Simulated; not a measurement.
## Rb2PtC2 (P-3m1): V_C, q = 0

Aim: the structure, spin and electronic states of V_C in Rb2PtC2 (P-3m1) with charge 0. The model is a cell of 40 host atoms with 1 C taken out.

Program: an electronic-structure code. Level of theory: plane-wave PAW DFT, LDA and PBEsol; relaxation and single points of a defect supercell. Results are calculated unless marked as measured.

## Step 1: Set-up

The cell holds 39 atoms: 16 Rb, 8 Pt and 15 C. Cell: a = 10.428 Å, b = 10.428 Å, c = 10.328 Å, α = 90.0°, β = 90.0°, γ = 120.0°. It derives from Rb2PtC2 (space group P-3m1). Nearest the centre at fractional (0.500, 0.500, 0.689): C39 at 1.27 Å, Pt38 at 1.95 Å, Rb26 at 3.05 Å, Rb36 at 3.05 Å, Rb6 at 3.05 Å, Pt33 at 3.21 Å, Rb17 at 3.50 Å, Rb37 at 3.50 Å.

Structure file:

```xyz
39
Lattice="10.4279 0.0000 0.0000 -5.2139 9.0308 0.0000 0.0000 0.0000 10.3276" Properties=species:S:1:pos:R:3 pbc="T T T"
Rb    0.0000    3.0103    1.4300
Rb    2.6070    1.5051    3.7338
Pt    0.0000    0.0000    0.0000
C     0.0000    0.0000    3.2145
C     0.0000    0.0000    1.9493
Rb    0.0000    3.0103    6.5938
Rb    2.6070    1.5051    8.8976
Pt    0.0000    0.0000    5.1638
C     0.0000    0.0000    8.3783
C     0.0000    0.0000    7.1131
Rb   -2.6070    7.5257    1.4300
Rb    0.0000    6.0205    3.7338
Pt   -2.6070    4.5154    0.0000
C    -2.6070    4.5154    3.2145
C    -2.6070    4.5154    1.9493
Rb   -2.6070    7.5257    6.5938
Rb    0.0000    6.0205    8.8976
Pt   -2.6070    4.5154    5.1638
C    -2.6070    4.5154    8.3783
C    -2.6070    4.5154    7.1131
Rb    5.2139    3.0103    1.4300
Rb    7.8209    1.5051    3.7338
Pt    5.2139    0.0000    0.0000
C     5.2139    0.0000    3.2145
C     5.2139    0.0000    1.9493
Rb    5.2139    3.0103    6.5938
Rb    7.8209    1.5051    8.8976
Pt    5.2139    0.0000    5.1638
C     5.2139    0.0000    8.3783
C     5.2139    0.0000    7.1131
Rb    2.6070    7.5257    1.4300
Rb    5.2139    6.0205    3.7338
Pt    2.6070    4.5154    0.0000
C     2.6070    4.5154    3.2145
C     2.6070    4.5154    1.9493
Rb    2.6070    7.5257    6.5938
Rb    5.2139    6.0205    8.8976
Pt    2.6070    4.5154    5.1638
C     2.6070    4.5154    8.3783
```

The host's dielectric constants go in as inputs: (3.67, 3.67, 15.05) for the electrons alone, (5.92, 5.92, 24.64) with the ions, computed on the host (DFPT, LDA).

The cell's shortest repeat is 10.3 Å.

## Step 2: Relaxation, LDA

Random displacements of about 0.05 Å break the site symmetry at the start, so that the relaxation can reach a distorted minimum if there is one. Forces are taken at one point at (¼, ¼, ¼).

q0.relax/input.yaml reads:

```yaml
crystal:
  lattice:
    - [5.2139449, 3.0e-08, 0.0]
    - [-2.60697247, 4.51540872, 0.0]
    - [0.0, 0.0, 5.16378908]
  atoms:
    - { symbol: Rb, position: [0.33333333, 0.66666667, 0.27692564] }
    - { symbol: Rb, position: [0.66666667, 0.33333333, 0.72307436] }
    - { symbol: Pt, position: [0.0, 0.0, 0.0] }
    - { symbol: C, position: [0.0, 0.0, 0.62250056] }
    - { symbol: C, position: [0.0, 0.0, 0.37749944] }
  supercell: [2, 2, 2]
  defects: [{ vacancy: 39 }]
basis:
  ecutwfc: 420
  xc_grid: 2
hamiltonian:
  xc: lda
kpoints:
  mp_grid: { grid: [1, 1, 1], shift: [0.25, 0.25, 0.25] }
scf:
  occupations: { method: fixed }
  max_iter: 100
output:
  forces: true
  charged_corrections: { epsilon: [3.67, 3.67, 15.05], static_epsilon: [5.92, 5.92, 24.64] }
relax:
  f_tol: 0.02
  max_steps: 80
  random_displacement: { amplitude: 0.05, seed: 9879 }
checkpoint:
  write: "../q0.relax.run"
  compress: false
  write_wavefunctions: true
  write_every: 100000
```

Started as:

```bash
$ dft run input.yaml --threads 4 --pin off --max-ram 6594MiB --backend cpu --events-out ev --progress --plain --runs-dir out
```

Numbers of over 12 decimals in the logs are rounded to 6 here.

What it wrote:

```text
[... repeated set-up lines and file paths are left out, and long positions are rounded to six places ...]
Engine: dft, aarch64-unknown-linux-gnu
Pseudopotentials: kind: paw
Pseudopotential: Rb, paw, valence charge 9, recommended cutoff 420 eV (normal), Rb.paw
Pseudopotential: Pt, paw, valence charge 18, recommended cutoff 420 eV (normal), Pt.paw
Pseudopotential: C, paw, valence charge 4, recommended cutoff 420 eV (normal), C.paw
Functional definition: SPW92
  exchange = slater_x
  correlation = pw_c
Crystal: 39 atoms, lattice volume = 972.573 Å³
Basis set: ecut = 420 eV, 19037 PW (Γ), exchange–correlation on 144×144×144 points (8 copies of the dense FFT grid, shifted against one another)
Bands: 213, of which v1, the nominal top of the filled ones, is band 174 counted from 1 (173 counted from 0)
Symmetry: 1 space group operations
k-points: 1
Non-local potential: Rb, projectors of the file, l = 0: 3, l = 1: 2, l = 2: 2
Non-local potential: Pt, projectors of the file, l = 0: 3, l = 1: 2, l = 2: 2, l = 3: 1
Non-local potential: C, projectors of the file, l = 0: 2, l = 1: 2, l = 2: 1
PAW form: soft (Blöchl's): semilocal exchange-correlation on the pseudo side does not see the compensation charge
PAW frozen core: Rb, regenerated for the run's functional, and the local potential with it (the file was generated under x = pbe(κ = 0.804, μ = 0.219515), c = pbe(β = 0.066725))
PAW frozen core: Pt, regenerated for the run's functional, and the local potential with it (the file was generated under x = pbe(κ = 0.804, μ = 0.219515), c = pbe(β = 0.066725))
PAW frozen core: C, regenerated for the run's functional, and the local potential with it (the file was generated under x = pbe(κ = 0.804, μ = 0.219515), c = pbe(β = 0.066725))
PAW one-centre angular grid: Rb, 110 points (default); XC on 64 Gauss nodes
PAW one-centre angular grid: Pt, 590 points (default); XC on 64 Gauss nodes
PAW one-centre angular grid: C, 110 points (default); XC on 64 Gauss nodes
Initial density: superposition of atomic densities (neutral atoms: chi_scale 0, normalization atom), corrected by the library's trained network
Initial wavefunctions: pseudopotential atomic-orbital guess
Functional: x = slater, c = lda
SCF iter   1: F=—  HF=-152332.026992 eV  |F-HF|=—  |Δ(HF+E_count)|=         —  Δρ=1.05e-2  dr2=1.19e0  ethr=1.77e-3  ⟨swp⟩=5.0  Hψ=635  notcnv=0  defer=36
preconditioner: auto → Resta (q_TF=auto, 2.299 Å⁻¹)  ε∞=4.5  [insulator: Δε(μ)=0.030 eV  Ē_g=10.146 eV  n_scr=210 (ndim 8)  ℏωp=18.9 eV  f_vac=0.102  ε∞_Penn≈4.5]
SCF iter   2: F=—  HF=-152331.956167 eV  |F-HF|=—  |Δ(HF+E_count)|=   7.08e-2  Δρ=1.26e-2  dr2=9.68e-1  ethr=3.43e-4  ⟨swp⟩=2.0  Hψ=305  notcnv=0  defer=37
SCF iter   3: F=—  HF=-152331.824222 eV  |F-HF|=—  |Δ(HF+E_count)|=   1.32e-1  Δρ=7.91e-3  dr2=4.02e-1  ethr=2.78e-4  ⟨swp⟩=2.0  Hψ=181  notcnv=0  defer=34
SCF iter   4: F=—  HF=-152331.836377 eV  |F-HF|=—  |Δ(HF+E_count)|=   1.22e-2  Δρ=9.81e-3  dr2=6.03e-1  ethr=1.16e-4  ⟨swp⟩=1.0  Hψ=180  notcnv=0  defer=33
SCF iter   5: F=—  HF=-152331.819428 eV  |F-HF|=—  |Δ(HF+E_count)|=   1.69e-2  Δρ=9.29e-3  dr2=5.39e-1  ethr=1.16e-4  ⟨swp⟩=1.0  Hψ=180  notcnv=0  defer=33
SCF iter   6: F=—  HF=-152331.818071 eV  |F-HF|=—  |Δ(HF+E_count)|=   1.36e-3  Δρ=8.00e-3  dr2=3.84e-1  ethr=1.16e-4  ⟨swp⟩=1.0  Hψ=180  notcnv=0  defer=33
SCF iter   7: F=—  HF=-152331.806392 eV  |F-HF|=—  |Δ(HF+E_count)|=   1.17e-2  Δρ=7.33e-3  dr2=3.27e-1  ethr=1.10e-4  ⟨swp⟩=1.0  Hψ=180  notcnv=0  defer=33
SCF iter   8: F=—  HF=-152331.823409 eV  |F-HF|=—  |Δ(HF+E_count)|=   1.70e-2  Δρ=9.59e-3  dr2=5.66e-1  ethr=9.40e-5  ⟨swp⟩=1.0  Hψ=232  notcnv=0  defer=33
SCF iter   9: F=—  HF=-152331.809588 eV  |F-HF|=—  |Δ(HF+E_count)|=   1.38e-2  Δρ=9.07e-3  dr2=5.10e-1  ethr=9.40e-5  ⟨swp⟩=1.0  Hψ=180  notcnv=0  defer=33
SCF iter  10: F=—  HF=-152331.815933 eV  |F-HF|=—  |Δ(HF+E_count)|=   6.34e-3  Δρ=7.97e-3  dr2=3.85e-1  ethr=9.40e-5  ⟨swp⟩=1.0  Hψ=180  notcnv=0  defer=33
SCF iter  11: F=—  HF=-152331.809543 eV  |F-HF|=—  |Δ(HF+E_count)|=   6.39e-3  Δρ=7.67e-3  dr2=3.59e-1  ethr=9.40e-5  ⟨swp⟩=1.0  Hψ=180  notcnv=0  defer=33
SCF iter  12: F=—  HF=-152331.806153 eV  |F-HF|=—  |Δ(HF+E_count)|=   3.39e-3  Δρ=8.64e-3  dr2=4.61e-1  ethr=9.40e-5  ⟨swp⟩=1.0  Hψ=180  notcnv=0  defer=33
SCF iter  13: F=—  HF=-152331.805486 eV  |F-HF|=—  |Δ(HF+E_count)|=   6.68e-4  Δρ=8.65e-3  dr2=4.60e-1  ethr=9.40e-5  ⟨swp⟩=1.0  Hψ=180  notcnv=0  defer=33
SCF iter  14: F=—  HF=-152331.803471 eV  |F-HF|=—  |Δ(HF+E_count)|=   2.01e-3  Δρ=6.97e-3  dr2=2.99e-1  ethr=9.40e-5  ⟨swp⟩=1.0  Hψ=180  notcnv=0  defer=33
SCF iter  15: F=—  HF=-152331.806008 eV  |F-HF|=—  |Δ(HF+E_count)|=   2.54e-3  Δρ=7.31e-3  dr2=3.29e-1  ethr=8.59e-5  ⟨swp⟩=1.0  Hψ=180  notcnv=0  defer=33
SCF iter  16: F=—  HF=-152331.803596 eV  |F-HF|=—  |Δ(HF+E_count)|=   2.41e-3  Δρ=6.25e-3  dr2=2.41e-1  ethr=8.59e-5  ⟨swp⟩=1.0  Hψ=180  notcnv=0  defer=33
SCF iter  17: F=—  HF=-152331.802603 eV  |F-HF|=—  |Δ(HF+E_count)|=   9.93e-4  Δρ=1.28e-3  dr2=1.03e-2  ethr=6.93e-5  ⟨swp⟩=1.0  Hψ=180  notcnv=0  defer=33
SCF iter  18: F=—  HF=-152331.802626 eV  |F-HF|=—  |Δ(HF+E_count)|=   2.27e-5  Δρ=2.18e-3  dr2=2.94e-2  ethr=2.96e-6  ⟨swp⟩=1.0  Hψ=180  notcnv=0  defer=33
SCF iter  19: F=—  HF=-152331.802641 eV  |F-HF|=—  |Δ(HF+E_count)|=   1.55e-5  Δρ=2.20e-3  dr2=2.99e-2  ethr=2.96e-6  ⟨swp⟩=1.0  Hψ=180  notcnv=0  defer=33
SCF iter  20: F=—  HF=-152331.802638 eV  |F-HF|=—  |Δ(HF+E_count)|=   3.14e-6  Δρ=1.63e-3  dr2=1.63e-2  ethr=2.96e-6  ⟨swp⟩=1.0  Hψ=180  notcnv=0  defer=33
SCF iter  21: F=—  HF=-152331.802647 eV  |F-HF|=—  |Δ(HF+E_count)|=   8.76e-6  Δρ=2.29e-3  dr2=3.22e-2  ethr=2.96e-6  ⟨swp⟩=1.0  Hψ=180  notcnv=0  defer=33
SCF iter  22: F=—  HF=-152331.802670 eV  |F-HF|=—  |Δ(HF+E_count)|=   2.30e-5  Δρ=2.59e-3  dr2=4.15e-2  ethr=2.96e-6  ⟨swp⟩=1.0  Hψ=180  notcnv=0  defer=33
SCF iter  23: F=—  HF=-152331.802765 eV  |F-HF|=—  |Δ(HF+E_count)|=   9.53e-5  Δρ=4.59e-3  dr2=1.30e-1  ethr=2.96e-6  ⟨swp⟩=1.0  Hψ=180  notcnv=0  defer=33  recentre
SCF iter  24: F=—  HF=-152331.802588 eV  |F-HF|=—  |Δ(HF+E_count)|=   1.77e-4  Δρ=1.18e-3  dr2=8.56e-3  ethr=2.96e-6  ⟨swp⟩=1.0  Hψ=180  notcnv=0  defer=33
SCF iter  25: F=—  HF=-152331.803941 eV  |F-HF|=—  |Δ(HF+E_count)|=   1.35e-3  Δρ=8.32e-5  dr2=4.35e-5  ethr=2.46e-6  ⟨swp⟩=1.0  Hψ=180  notcnv=0  defer=33
SCF iter  26: F=-152331.803938 eV  HF=-152331.803940 eV  |F-HF|=2.09e-6  |Δ(HF+E_count)|=   2.21e-7  Δρ=2.59e-5  dr2=4.32e-6  ethr=2.87e-9  ⟨swp⟩=3.0  Hψ=551  notcnv=0
SCF 1 converged in 26 iterations: F = -152331.803938 eV  dr2 = 4.32e-6
[...]
SCF iter  61: F=—  HF=-152333.272293 eV  |F-HF|=—  |Δ(HF+E_count)|=   4.73e-5  Δρ=1.53e-4  dr2=1.48e-4  ethr=3.50e-8  ⟨swp⟩=1.0  Hψ=180  notcnv=0  defer=33
SCF iter  62: F=—  HF=-152333.272348 eV  |F-HF|=—  |Δ(HF+E_count)|=   5.52e-5  Δρ=8.58e-4  dr2=4.61e-3  ethr=3.50e-8  ⟨swp⟩=1.0  Hψ=180  notcnv=0  defer=33  recentre
SCF iter  63: F=—  HF=-152333.272295 eV  |F-HF|=—  |Δ(HF+E_count)|=   5.28e-5  Δρ=1.66e-4  dr2=1.74e-4  ethr=3.50e-8  ⟨swp⟩=1.0  Hψ=180  notcnv=0  defer=33
SCF iter  64: F=—  HF=-152333.272311 eV  |F-HF|=—  |Δ(HF+E_count)|=   1.62e-5  Δρ=3.31e-5  dr2=6.85e-6  ethr=3.50e-8  ⟨swp⟩=1.0  Hψ=180  notcnv=0  defer=33
SCF iter  65: F=—  HF=-152333.273696 eV  |F-HF|=—  |Δ(HF+E_count)|=   1.38e-3  Δρ=2.04e-5  dr2=2.85e-6  ethr=1.97e-9  ⟨swp⟩=1.0  Hψ=180  notcnv=0  defer=33
SCF iter  66: F=—  HF=-152333.273696 eV  |F-HF|=—  |Δ(HF+E_count)|=   7.57e-9  Δρ=6.26e-6  dr2=2.89e-7  ethr=8.20e-10  ⟨swp⟩=1.0  Hψ=180  notcnv=0  defer=33
SCF iter  67: F=—  HF=-152333.273696 eV  |F-HF|=—  |Δ(HF+E_count)|=   1.72e-9  Δρ=1.11e-5  dr2=8.28e-7  ethr=8.31e-11  ⟨swp⟩=2.0  Hψ=181  notcnv=0  defer=33  recentre
SCF iter  68: F=-152333.273696 eV  HF=-152333.273696 eV  |F-HF|=3.17e-8  |Δ(HF+E_count)|=   1.95e-9  Δρ=2.90e-6  dr2=5.75e-8  ethr=2.87e-11  ⟨swp⟩=2.0  Hψ=523  notcnv=0
SCF 6 converged in 68 iterations: F = -152333.273696 eV  dr2 = 5.75e-8
relax step   6: F+E_penalty+E_count = -152333.27369591 eV  Δ(F+E_penalty+E_count) = -1.658e-4 eV  max|allowed force component| = 5.599e-3 eV/Å  Δτ_max = 0.0076 Å  (68 SCF iters, accepted)
NSCF: frozen V_eff on 1 k-points
the band table was solved once a step of the walk had ended and its energy, with any forces and stress, was formed, with the checks that follow a solve (1006 applications of the Hamiltonian). They found nothing against the state; [...]
SCF converged after 68 iterations
Free energy (F): -152333.273696 eV
Harris-Foulkes:  -152333.273696 eV  (|F-HF|=3.17e-8)
Internal energy: -152333.273696 eV  (E = F + TS)
E sigma→0 (E₀):  -152333.273696 eV
Fermi energy:    6.946437 eV
--- Per-component energies (eV) ---
  E_band       = -4325.646839
  E_kinetic    = 9525.312939
  E_local      = -35699.390290  (includes V_loc(G=0)·N_el)
  E_nonlocal   = 4925.919465
  E_hartree    = 12761.421712
  E_xc         = -4855.377675
  E_vxc        = -5482.385197  (∫ρ·V_xc dr)
  E_paw        = -115175.556252  (= ΣΔE_a)
  E_vpaw       = -3117.950670  (= ΣTr[D̂ρ^β])
  E_aug_tail   = 0.001613  (compensation charges beyond the density's cutoff)
  E_ewald      = -23824.598799
  E_core_change = 8.993591  (= ΣΔE_core)
  E_smearing   = -0.000000  (= −TS)
  E_closure    = -0.000000  (closes the sum)
  Σ components = -152333.273696   (vs F -152333.273696, Δ=0.00e0)
--- Forces (eV/Å), atoms counted from 1 ---
  atom   1  Rb    -0.00322231     0.00043059     0.00057814
  atom   2  Rb     0.00117699    -0.00133390     0.00054392
  atom   3  Pt     0.00497336    -0.00212008    -0.00027946
  atom   4  C     -0.00401519    -0.00024293     0.00116378
  atom   5  C     -0.00385613    -0.00045410    -0.00005377
  atom   6  Rb    -0.00486296    -0.00286734     0.00092912
  atom   7  Rb     0.00005079     0.00067763     0.00001856
  atom   8  Pt     0.00559887     0.00020304     0.00016557
  atom   9  C     -0.00262888     0.00223295    -0.00150632
  atom  10  C     -0.00289728     0.00175605     0.00000961
  atom  11  Rb    -0.00039212    -0.00034591    -0.00014665
  atom  12  Rb     0.00026928     0.00117568    -0.00009057
  atom  13  Pt     0.00176400     0.00133981     0.00054312
  atom  14  C     -0.00168643    -0.00142505    -0.00133027
  atom  15  C     -0.00085846    -0.00204425    -0.00050251
  atom  16  Rb     0.00096816     0.00093793    -0.00027911
  atom  17  Rb     0.00010284     0.00067337    -0.00027751
  atom  18  Pt     0.00224923     0.00143914     0.00011719
  atom  19  C      0.00022876    -0.00234568     0.00074184
  atom  20  C     -0.00053287    -0.00167134     0.00102800
  atom  21  Rb     0.00311007    -0.00089026     0.00053068
  atom  22  Rb    -0.00275615    -0.00140403     0.00039605
  atom  23  Pt    -0.00145210    -0.00152992    -0.00022925
  atom  24  C      0.00332305    -0.00004534     0.00195911
  atom  25  C      0.00255554     0.00085530    -0.00030568
  atom  26  Rb     0.00284541    -0.00245511     0.00028313
  atom  27  Rb    -0.00006135    -0.00013310    -0.00136656
  atom  28  Pt    -0.00117400     0.00099084    -0.00066283
  atom  29  C      0.00104438     0.00122013     0.00027362
  atom  30  C      0.00130205     0.00004877    -0.00153110
  atom  31  Rb    -0.00126822     0.00375301     0.00047277
  atom  32  Rb    -0.00054292     0.00048553    -0.00011975
  atom  33  Pt    -0.00095916     0.00118708    -0.00099757
  atom  34  C     -0.00179267    -0.00061915     0.00230804
  atom  35  C      0.00304247     0.00139764     0.00265897
  atom  36  Rb    -0.00072772     0.00311974     0.00035033
  atom  37  Rb    -0.00056513    -0.00044203    -0.00017060
  atom  38  Pt     0.00136088     0.00291851    -0.00533150
  atom  39  C      0.00027256    -0.00448513     0.00008933
  max |Σ_I F_I| component: 2.01e-5 eV/Å
--- Band table (eV) ---
  k-point 0: bands = ["-91.5827", "-91.1387", "-91.0034", "-91.0014", [... 205 left out ...] "11.6467", "11.7000", "11.7180", "11.7739"]
--- Relaxed structure (6 steps of the walk, 6 accepted, 0 SCFs on fresh bases) ---
  F+E_penalty+E_count = -152333.27369591 eV   max|allowed force component| = 5.599e-3 eV/Å
  atoms:
    - { symbol: Rb, position: [0.165687, 0.332336, 0.137983] }
    - { symbol: Rb, position: [0.332079, 0.163194, 0.359813] }
    - { symbol: Pt, position: [0.000132, -1.9986764131875394e-5, 0.003236] }
    - { symbol: C, position: [0.000191, -3.864023042150657e-5, 0.314775] }
    - { symbol: C, position: [0.000467, -0.000294, 0.191885] }
    - { symbol: Rb, position: [0.177344, 0.338482, 0.646724] }
    - { symbol: Rb, position: [0.330526, 0.159995, 0.862274] }
    - { symbol: Pt, position: [-0.000379, 0.000349, 0.503398] }
    - { symbol: C, position: [-0.000317, 0.000673, 0.814696] }
    - { symbol: C, position: [-0.000665, 0.000852, 0.691804] }
    - { symbol: Rb, position: [0.166813, 0.832964, 0.140396] }
    - { symbol: Rb, position: [0.331948, 0.666821, 0.358765] }
    - { symbol: Pt, position: [-4.919677175363457e-5, 0.499741, 0.002168] }
    - { symbol: C, position: [0.000305, 0.499834, 0.313707] }
    - { symbol: C, position: [0.000579, 0.500306, 0.190815] }
    - { symbol: Rb, position: [0.166497, 0.832922, 0.639497] }
    - { symbol: Rb, position: [0.329801, 0.668628, 0.861654] }
    - { symbol: Pt, position: [-0.000305, 0.499046, 0.502318] }
    - { symbol: C, position: [-0.000908, 0.498364, 0.813579] }
    - { symbol: C, position: [-0.001033, 0.497997, 0.690733] }
    - { symbol: Rb, position: [0.667742, 0.332025, 0.139012] }
    - { symbol: Rb, position: [0.833496, 0.166246, 0.366974] }
    - { symbol: Pt, position: [0.499873, -0.001119, 0.002345] }
    - { symbol: C, position: [0.499760, -0.001041, 0.313896] }
    - { symbol: C, position: [0.499344, -0.001319, 0.191002] }
    - { symbol: Rb, position: [0.661887, 0.337789, 0.647631] }
    - { symbol: Rb, position: [0.833305, 0.166312, 0.857327] }
    - { symbol: Pt, position: [0.500512, -0.000552, 0.502521] }
    - { symbol: C, position: [0.501143, -0.000364, 0.813787] }
    - { symbol: C, position: [0.501527, -3.177921514859887e-5, 0.690925] }
    - { symbol: Rb, position: [0.667359, 0.833773, 0.137941] }
    - { symbol: Rb, position: [0.836562, 0.667829, 0.359212] }
    - { symbol: Pt, position: [0.500212, 0.499193, -0.018770] }
    - { symbol: C, position: [0.500196, 0.498957, 0.307987] }
    - { symbol: C, position: [0.500305, 0.499092, 0.183263] }
    - { symbol: Rb, position: [0.661512, 0.822169, 0.647080] }
    - { symbol: Rb, position: [0.840290, 0.669801, 0.862114] }
    - { symbol: Pt, position: [0.500280, 0.499208, 0.493736] }
    - { symbol: C, position: [0.500262, 0.498920, 0.798617] }
```

Elapsed: 1.8 min, on 4 threads of Arm Neoverse V2, shared host; peak memory 1.4 GiB; 6.7 min of CPU time.

The steps of the relaxation:

```
step  energy less that of the first step (eV)  largest force component (eV/Å)
   1                                   0.0000                          7.6879
   2                                  -1.2797                          1.8025
   3                                  -1.4611                          0.2102
   4                                  -1.4681                          0.1260
   5                                  -1.4696                          0.0249
   6                                  -1.4698                          0.0056
```

The atoms that moved most (Å, from the sites as typed, ahead of the random displacement, the mean shift of all atoms taken out):

```
atom      dx      dy      dz  length
Pt33   0.002  -0.002  -0.201   0.201
 C39   0.004  -0.005  -0.137   0.137
Rb36   0.001  -0.096   0.082   0.126
Rb26  -0.077   0.045   0.088   0.125
 Rb6   0.081   0.051   0.079   0.124
Pt38   0.003  -0.002  -0.071   0.072
 C35   0.004  -0.003  -0.063   0.064
Rb37   0.052   0.033  -0.001   0.062
```

The relaxed structure:

```xyz
39
Lattice="10.4279 0.0000 0.0000 -5.2139 9.0308 0.0000 0.0000 0.0000 10.3276" Properties=species:S:1:pos:R:3 pbc="T T T"
Rb   -0.0050    3.0013    1.4250
Rb    2.6120    1.4738    3.7160
Pt    0.0015   -0.0002    0.0334
C     0.0022   -0.0003    3.2509
C     0.0064   -0.0027    1.9817
Rb    0.0845    3.0568    6.6791
Rb    2.6125    1.4449    8.9052
Pt   -0.0058    0.0032    5.1989
C    -0.0068    0.0061    8.4138
C    -0.0114    0.0077    7.1447
Rb   -2.6035    7.5223    1.4500
Rb   -0.0153    6.0219    3.7052
Pt   -2.6061    4.5131    0.0224
C    -2.6029    4.5139    3.2398
C    -2.6025    4.5182    1.9707
Rb   -2.6066    7.5220    6.6045
Rb   -0.0471    6.0383    8.8988
Pt   -2.6052    4.5068    5.1877
C    -2.6079    4.5006    8.4023
C    -2.6073    4.4973    7.1336
Rb    5.2320    2.9985    1.4357
Rb    7.8248    1.5013    3.7900
Pt    5.2185   -0.0101    0.0242
C     5.2169   -0.0094    3.2418
C     5.2140   -0.0119    1.9726
Rb    5.1409    3.0505    6.6885
Rb    7.8225    1.5019    8.8541
Pt    5.2222   -0.0050    5.1898
C     5.2278   -0.0033    8.4045
C     5.2300   -0.0003    7.1356
Rb    2.6119    7.5297    1.4246
Rb    5.2416    6.0310    3.7098
Pt    2.6134    4.5081   -0.1938
C     2.6145    4.5060    3.1808
C     2.6149    4.5072    1.8927
Rb    2.6114    7.4249    6.6828
Rb    5.2701    6.0489    8.9035
Pt    2.6140    4.5083    5.0991
C     2.6153    4.5057    8.2478
```

The largest force component ends at 0.0056 eV/Å, within the tolerance of 0.02 eV/Å. The energy fell by 1.47 eV, counted from the randomly displaced start.

The atoms nearest to the centre after the run:

```
atom  distance (Å)
 C39         1.135
Pt38         2.014
Rb36         2.941
 Rb6         2.946
Rb26         2.958
Pt33         3.021
Rb17         3.543
 Rb7         3.555
Rb37         3.557
```

(Part 1 of 2 ends here.)

[Logs are printed without paths, hosts, clocks, repeated set-up lines and the standing remarks that a program may print on its own settings, such as how far it seeks lower states.]

[Hosts, paths, dates, database ids (printed as entryN), source tags and the programs' standing remarks are cut or masked in the printed files.]

[A defect's name tells the site on which it was built; relaxed atoms can leave that site.]

[For some hosts the program warned that the k-mesh of the response run may be too coarse for force constants and the static dielectric constant; such warnings are not shown here.]
